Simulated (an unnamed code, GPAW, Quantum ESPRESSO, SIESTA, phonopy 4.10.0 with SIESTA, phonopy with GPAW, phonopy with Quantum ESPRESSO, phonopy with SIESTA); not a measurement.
# WS2 (Tungstenite): zone-centre modes from displaced atoms, part 2 of 2

Aim: the zone-centre modes of WS2 (Tungstenite) from the forces on displaced atoms, in more than one program.

Quantum ESPRESSO 7.5; DFT LDA, plane waves, GBRV ultrasoft pseudopotentials (first level; the others are named where they enter).

So far, highest optical zone-centre mode (no LO-TO term) (cm⁻¹): step 5 (from forces to phonons, Quantum ESPRESSO LDA (own cell)) 442; step 8 (force constants by phonopy, GPAW LDA (own cell)) 441.

### Step 10. Relaxing the cell, SIESTA LDA DZP

A level has its own equilibrium cell, which is sought here; levels that aren't relaxed below take the first one's cell. Strictly confined atomic orbitals (DZP) keep the basis small; forces then carry an error of the basis and a ripple from the real-space grid.

This step: DFT LDA, numerical atomic orbitals (DZP), PseudoDojo norm-conserving pseudopotentials converted to PSML (SIESTA 5.4.2).

File relax.py:

```python
import os
import numpy as np
from ase.io import read, write
from ase.units import Rydberg
from ase.calculators.siesta import Siesta
from ase.calculators.siesta.parameters import Species
from ase.constraints import FixSymmetry
from ase.optimize import BFGS
from ase.filters import FrechetCellFilter

def calculator(label):
    return Siesta(label='siesta', directory=label, command='mpirun -n 4 siesta < PREFIX.fdf > PREFIX.out', xc='PW92', basis_set='DZP',
                  energy_shift=0.005 * Rydberg, mesh_cutoff=800 * Rydberg, spin='non-polarized', pseudo_path=os.path.abspath('pseudo'), symlink_pseudos=True,
                  species=[Species(symbol=e, basis_set='DZP', pseudopotential=e + '.psml') for e in ['W', 'S']],
                  fdf_arguments={'kgrid.MonkhorstPack': ['9 0 0 0.0', '0 9 0 0.0', '0 0 2 0.0'], 'SCF.DM.Tolerance': 1e-6, 'MaxSCFIterations': 200, 'SCF.MustConverge': True,
                                 'ElectronicTemperature': '0.01 eV', 'SCF.Mixer.Weight': 0.2, 'SCF.Mixer.History': 8, 'Diag.ParallelOverK': True,
                                 'Grid.CellSampling': ['0.5 0.5 0.0', '0.5 0.0 0.5', '0.0 0.5 0.5']})

atoms = read('POSCAR')
atoms.set_constraint(FixSymmetry(atoms, symprec=1e-3))
atoms.calc = calculator('relax')
opt = BFGS(FrechetCellFilter(atoms), trajectory='relax.traj')
if not opt.run(fmax=0.002, steps=80):
    raise RuntimeError('relaxation not converged')
print('cell', atoms.cell.cellpar().round(4), 'volume per atom', round(atoms.get_volume() / len(atoms), 4))
```

File POSCAR:

```
W  S 
 1.0000000000000000
     3.1281349558516216    0.0000000000000000    0.0000000000000000
    -1.5640674779258112    2.7090443382336176    0.0000000000000000
     0.0000000000000000    0.0000000000000000   12.1386189999999967
 W   S  
   2   4
Direct
  0.3333333333333332  0.6666666666666665  0.2500000000000000
  0.6666666666666665  0.3333333333333333  0.7499999999999999
  0.3333333333333332  0.6666666666666665  0.6211588000000000
  0.6666666666666665  0.3333333333333333  0.1211588000000000
  0.3333333333333332  0.6666666666666665  0.8788412000000000
  0.6666666666666665  0.3333333333333333  0.3788411999999999
```

Launch:

```sh
$ python relax.py
```

Relaxation path:

```
step  energy less that of the first step (eV)  largest force (eV/Å)  volume (Å³)
   1                                   0.0000                0.3092       102.87
   2                                  -0.0052                0.1906       102.98
   3                                  -0.0085                0.0183       103.13
   4                                  -0.0088                0.0062       103.12
   5                                  -0.0130                0.0937       102.72
   6                                  -0.0168                0.1251       102.13
   7                                  -0.0197                0.0813       101.43
   8                                  -0.0207                0.0118       101.22
   9                                  -0.0209                0.0203       101.18
  10                                  -0.0210                0.0279       101.13
  11                                  -0.0213                0.0288       100.97
  12                                  -0.0214                0.0141       100.86
  13                                  -0.0214                0.0024       100.83
  14                                  -0.0214                0.0004       100.83
```

```
conventional cell, symmetrised  before   after  change
                         a (Å)   3.128   3.135  +0.2 %
                         b (Å)   3.128   3.135  +0.2 %
                         c (Å)  12.139  11.850  -2.4 %
              volume (Å³/atom)   17.14   16.81  -2.0 %
```

The atoms that moved most (Å, as changes of fractional coordinates times the final cell):

```
atom     dx     dy      dz  length
  S6  0.000  0.000   0.046   0.046
  S3  0.000  0.000  -0.046   0.046
  S5  0.000  0.000   0.046   0.046
  S4  0.000  0.000  -0.046   0.046
```

The relaxed structure:

```cif
data_structure
_symmetry_space_group_name_H-M 'P 1'
_symmetry_Int_Tables_number 1
_cell_length_a 3.1345
_cell_length_b 3.1345
_cell_length_c 11.8503
_cell_angle_alpha 90.000
_cell_angle_beta 90.000
_cell_angle_gamma 120.000
_cell_volume 100.83
loop_
_atom_site_label
_atom_site_type_symbol
_atom_site_fract_x
_atom_site_fract_y
_atom_site_fract_z
_atom_site_occupancy
W1 W 0.33333 0.66667 0.25000 1
W2 W 0.66667 0.33333 0.75000 1
S3 S 0.33333 0.66667 0.61725 1
S4 S 0.66667 0.33333 0.11725 1
S5 S 0.33333 0.66667 0.88275 1
S6 S 0.66667 0.33333 0.38275 1
```

Worked out from the results:

```yaml
volume_per_atom: 16.81 Å³
```

Its volume is 2.0 % below that of the first level.

### Step 11. Forces on displaced atoms, SIESTA LDA DZP (own cell)

File forces.py:

```python
import os
import numpy as np
from ase.io import read, write
from ase.units import Rydberg
from ase.calculators.siesta import Siesta
from ase.calculators.siesta.parameters import Species
from glob import glob

def calculator(label):
    return Siesta(label='siesta', directory=label, command='mpirun -n 4 siesta < PREFIX.fdf > PREFIX.out', xc='PW92', basis_set='DZP',
                  energy_shift=0.005 * Rydberg, mesh_cutoff=800 * Rydberg, spin='non-polarized', pseudo_path=os.path.abspath('pseudo'), symlink_pseudos=True,
                  species=[Species(symbol=e, basis_set='DZP', pseudopotential=e + '.psml') for e in ['W', 'S']],
                  fdf_arguments={'kgrid.MonkhorstPack': ['9 0 0 0.0', '0 9 0 0.0', '0 0 2 0.0'], 'SCF.DM.Tolerance': 1e-6, 'MaxSCFIterations': 200, 'SCF.MustConverge': True,
                                 'ElectronicTemperature': '0.01 eV', 'SCF.Mixer.Weight': 0.2, 'SCF.Mixer.History': 8, 'Diag.ParallelOverK': True,
                                 'Grid.CellSampling': ['0.5 0.5 0.0', '0.5 0.0 0.5', '0.0 0.5 0.5']})

forces = []
for name in sorted(glob('POSCAR-*')):
    atoms = read(name, format='vasp')
    atoms.calc = calculator(name.replace('POSCAR', 'disp'))
    forces.append(atoms.get_forces())
    print(name, 'energy', round(atoms.get_potential_energy(), 6), 'eV  largest force', round(float(abs(forces[-1]).max()), 5), 'eV/A', flush=True)
np.save('forces.npy', np.array(forces))
```

File POSCAR:

```
W  S 
 1.0000000000000000
     3.1345164898493247    0.0000000000000000    0.0000000000000000
    -1.5672582199246621    2.7145709232244997    0.0000000000000000
     0.0000000000000000    0.0000000000000000   11.8503149999999984
 W   S  
   2   4
Direct
  0.3333333333333333  0.6666666666666666  0.2500000000000000
  0.6666666666666666  0.3333333333333333  0.7500000000000001
  0.3333333333333333  0.6666666666666666  0.6172503000000000
  0.6666666666666666  0.3333333333333333  0.1172503000000000
  0.3333333333333333  0.6666666666666666  0.8827497000000000
  0.6666666666666666  0.3333333333333333  0.3827497000000001
```

File displace.py:

```python
import phonopy
from phonopy.interface.calculator import read_crystal_structure, write_supercells_with_displacements

cell, info = read_crystal_structure('POSCAR', interface_mode='vasp')
ph = phonopy.Phonopy(cell, supercell_matrix=[1, 1, 1], primitive_matrix='P')
ph.generate_displacements(distance=0.02)
write_supercells_with_displacements('vasp', ph.supercell, ph.supercells_with_displacements)
ph.save('phonopy_disp.yaml')
print(len(ph.supercells_with_displacements), 'displaced supercells of', len(ph.supercell), 'atoms')
```

Launch:

```sh
$ python displace.py
$ python forces.py
```

Numbers from this step:

| Property | Result |
| --- | --- |
| net force left over, by displaced cell | 8.40e-4, 3.10e-4, 3.40e-4 eV/Å |

The largest force components lie between 0.36 and 0.65 eV/Å.

### Step 12. From forces to phonons, SIESTA LDA DZP (own cell)

File phonons.py:

```python
import numpy as np
import phonopy

ph = phonopy.load('phonopy_disp.yaml', produce_fc=False, is_nac=False)
f = np.load('forces.npy')
ph.forces = f - f.mean(axis=1, keepdims=True)
ph.produce_force_constants()
ph.symmetrize_force_constants()
ph.run_qpoints([[0, 0, 0]])
print('THz', np.round(ph.qpoints.frequencies[0], 3))
ph.set_irreps([0, 0, 0], degeneracy_tolerance=0.05)
ph.show_irreps()
```

Launch:

```sh
$ python phonons.py
```

Worked out from the results:

* highest optical zone-centre mode (no LO-TO term): 443.7 cm⁻¹
* lowest optical zone-centre mode: 37.42 cm⁻¹

No LO-TO term; unit eigenvectors of the mass-weighted matrix. The modes at Γ (shares of kinetic energy by element, %):

```
mode  frequency (cm⁻¹)  W %  S %
   1               0.0   74   26
   2               0.0   74   26
   3               0.0   74   26
   4              37.4   75   25
   5              37.4   75   25
   6              56.7   76   24
   7             294.3    0  100
   8             294.3    0  100
   9             298.8    0  100
  10             298.8    0  100
  11             356.7   25   75
  12             356.7   25   75
  13             356.7   26   74
  14             356.7   26   74
  15             421.1    0  100
  16             429.7    0  100
  17             436.5   26   74
  18             443.7   24   76
```

The highest optical mode goes from 441.8 cm⁻¹ in the first level to 443.7 cm⁻¹, in a cell 2.0 % smaller.

### Step 13. Side by side: Quantum ESPRESSO LDA GBRV ultrasoft 40 (own cell) and SIESTA LDA DZP (own cell)

Modes are paired by rank here, not by symmetry.

Numbers from this step:

* root-mean-square difference: 5.03 cm⁻¹
* largest difference: 11.79 cm⁻¹

The 12 of 15 modes that differ most. Frequencies side by side:

```
q (reciprocal lattice)  mode  Quantum ESPRESSO LDA GBRV ultrasoft 40 (own cell) (cm⁻¹)  SIESTA LDA DZP (own cell) (cm⁻¹)
                 0 0 0     4                                                     28.67                             37.42
                 0 0 0     5                                                     28.67                             37.42
                 0 0 0     6                                                     44.94                             56.73
                 0 0 0     7                                                     297.6                             294.3
                 0 0 0     8                                                     297.6                             294.3
                 0 0 0    11                                                     358.2                             356.7
                 0 0 0    13                                                     358.2                             356.7
                 0 0 0    14                                                     358.2                             356.7
                 0 0 0    15                                                       419                             421.1
                 0 0 0    16                                                     423.1                             429.7
                 0 0 0    17                                                       438                             436.5
                 0 0 0    18                                                     441.8                             443.7
```

The largest difference on the solved modes is 11.8 cm⁻¹, 2.7 % of the first level's highest frequency, between 45 and 57 cm⁻¹ as paired by rank.

### Step 14. The ladder

Results are set side by side.

Optical modes at the zone centre, no LO-TO term. Levels:

```
                                            level  volume (Å³/atom)  highest (cm⁻¹)  median (cm⁻¹)  lowest optical (cm⁻¹)  imaginary modes
Quantum ESPRESSO LDA GBRV ultrasoft 40 (own cell)             17.14           441.8          358.2                   28.7                0
                          GPAW LDA 600 (own cell)             17.09           441.3          357.9                   28.5                0
                        SIESTA LDA DZP (own cell)              16.8           443.7          356.7                   37.4                0
```

The highest mode spans 441.3 to 443.7 cm⁻¹ over the rows.

### Step 15. Summary of results

```yaml
space_group_after_relaxation: P6_3/mmc
highest_and_lowest_optical_mode_quantum_espresso_lda_gbrv_ultrasoft_40_own_cell: 442 and 29 cm⁻¹
highest_and_lowest_optical_mode_gpaw_lda_600_own_cell: 441 and 28 cm⁻¹
highest_and_lowest_optical_mode_siesta_lda_dzp_own_cell: 444 and 37 cm⁻¹
highest_optical_zone_centre_mode_no_lo_to_term_first_level: 441.8 cm⁻¹
```

**Reading.** With Quantum ESPRESSO LDA the optical modes of WS2 (Tungstenite) at the zone centre run from 29 to 442 cm⁻¹, so it is stable at Γ. Without the LO-TO term the highest polar mode is the transverse one. Each in its own relaxed cell, GPAW LDA 600 misses Quantum ESPRESSO LDA GBRV ultrasoft 40 by 0.10 %, and SIESTA LDA DZP, the farthest, misses it by 1.1 % of its highest frequency (root mean square). GPAW LDA 600 (own cell) and SIESTA LDA DZP (own cell) stand 1.1 % apart by the same measure. Where modes are paired by rank, a crossing of modes can hide larger changes than these shares show. No row of the table has an imaginary mode at the zone centre; other wavevectors were not solved. No LO-TO term was added to the displaced-cell results, so polar modes near Γ lack their splitting. These are harmonic frequencies at zero temperature: anharmonic shifts and linewidths and thermal expansion are left out. Spin-orbit coupling is left out, which can matter for the heavy elements here. The unnamed code's run uses PAW files made for PBE under another functional.

[Host names and launcher messages were left out of these logs when they were recorded.]

[Logs are printed without paths, hosts, clocks, repeated set-up lines and the standing remarks that a program may print on its own settings, such as how far it seeks lower states.]

[Hosts, paths, dates, database ids (printed as entryN), source tags and the programs' standing remarks are cut or masked in the printed files.]
